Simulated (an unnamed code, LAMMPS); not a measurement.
**What do other settings change for Li+ BF4- in propylene carbonate and diethyl carbonate at 400 K (222 atoms)?**

Density of this cell: 1.14 g/cm³. The cell holds 222 atoms: 59 C, 39 O, 106 H, 3 B, 12 F and 3 Li. Its edges and angles: a = 13.600 Å, b = 13.600 Å, c = 13.600 Å, α = 90.0°, β = 90.0°, γ = 90.0°. 6 propylene carbonate, 7 diethyl carbonate, 3 Li+, 3 BF4- placed at random, at 1.14 g/cm³; overlaps pushed apart, then 10 ps at 550 K with stiff harmonic cages for PF6 and BF4 with UFF radii; Joung-Cheatham ions (J. Phys. Chem. B 112, 9020 (2008)); MMFF94 bonds, angles, torsions, charges and radii (Halgren, J. Comput. Chem. 17, 490 (1996)) in harmonic and 12-6 forms; charges of ions scaled by 0.8. Snapshot after 30 ps at 400 K and fixed volume.

Geometry: as built.

Reference run: Kohn-Sham DFT, PBE+D4, PAW (set soft_2), plane waves (unnamed code), cutoff 420 eV, Γ point, fixed occupations.

| Quantity | Value |
| --- | --- |
| r.m.s. force component | 1.011 eV/Å |
| pressure | 0.7768 GPa |
| gap (highest filled to lowest empty level) | 4.923 eV |
| SCF cycles | 11 |
| time | 70 s on 4 threads of Arm Neoverse V2, shared host |

Q: Estimate how much each variant changes the results, and its time and memory.
- cutoff 200 eV
- support functions low
- dispersion off
- functional PBEsol+D4

Differences are against the plane-wave reference (Kohn-Sham DFT, PBE+D4, PAW (set soft_2), plane waves), whose r.m.s. force component is 1.01 eV/Å. Energies are set beside the reference only for runs with its functional, potentials and electron count. The program adds a Pulay correction for the finite basis to its stress, so pressure follows the cutoff otherwise than in a code without one. Times are for 4 threads of Arm Neoverse V2, shared host. The reference's time includes grids, which some other runs skip.

| run | Δ force, r.m.s. (meV/Å) | share of r.m.s. force (%) | Δ energy (meV/atom) | Δ pressure (GPa) | Δ gap (eV) | cycles | time | host memory (GiB) |
| --- | --- | --- | --- | --- | --- | --- | --- | --- |
| reference | - | - | - | - | - | 11 | 70 s | 3.8 |
| cutoff 200 eV | 796 | 78.8 | 2308 | 1.36 | 0.0247 | 11 | 30 s | 1.5 |
| support functions low | 5.88 | 0.582 | -4.49 | -0.0259 | -0.0033 | 15 | 4.6 min | 6.8 |
| dispersion off | 5.95 | 0.589 | - | 0.615 | 0 | 11 | 67 s | 3.8 |
| functional PBEsol+D4 | 136 | 13.4 | - | -0.751 | -0.0159 | 11 | 73 s | 3.8 |

Among the changes of functional, dispersion, potentials or spin set against this reference, functional PBEsol+D4 moves the forces most, by 136 meV/Å r.m.s. (13 %). Among numerical settings the force difference runs from 5.9 meV/Å (support functions low) to 796 meV/Å (cutoff 200 eV). At 222 atoms the run with support functions low takes roughly 4.0 times the time of plane waves (whose run also made extra analyses, so the like-for-like ratio is larger), in 15 SCF cycles against 11. Differences between support functions and plane waves include what basis error the plane-wave run still has. 

[Hosts, paths, dates, database ids (printed as entryN), source tags and the programs' standing remarks are cut or masked in the printed files.]

[The MMFF94 radii named for the starting cell were scaled by 0.96; in molecules described by MMFF94, hydrogen bound to N, O or S took a small fixed 12-6 site in their place.]
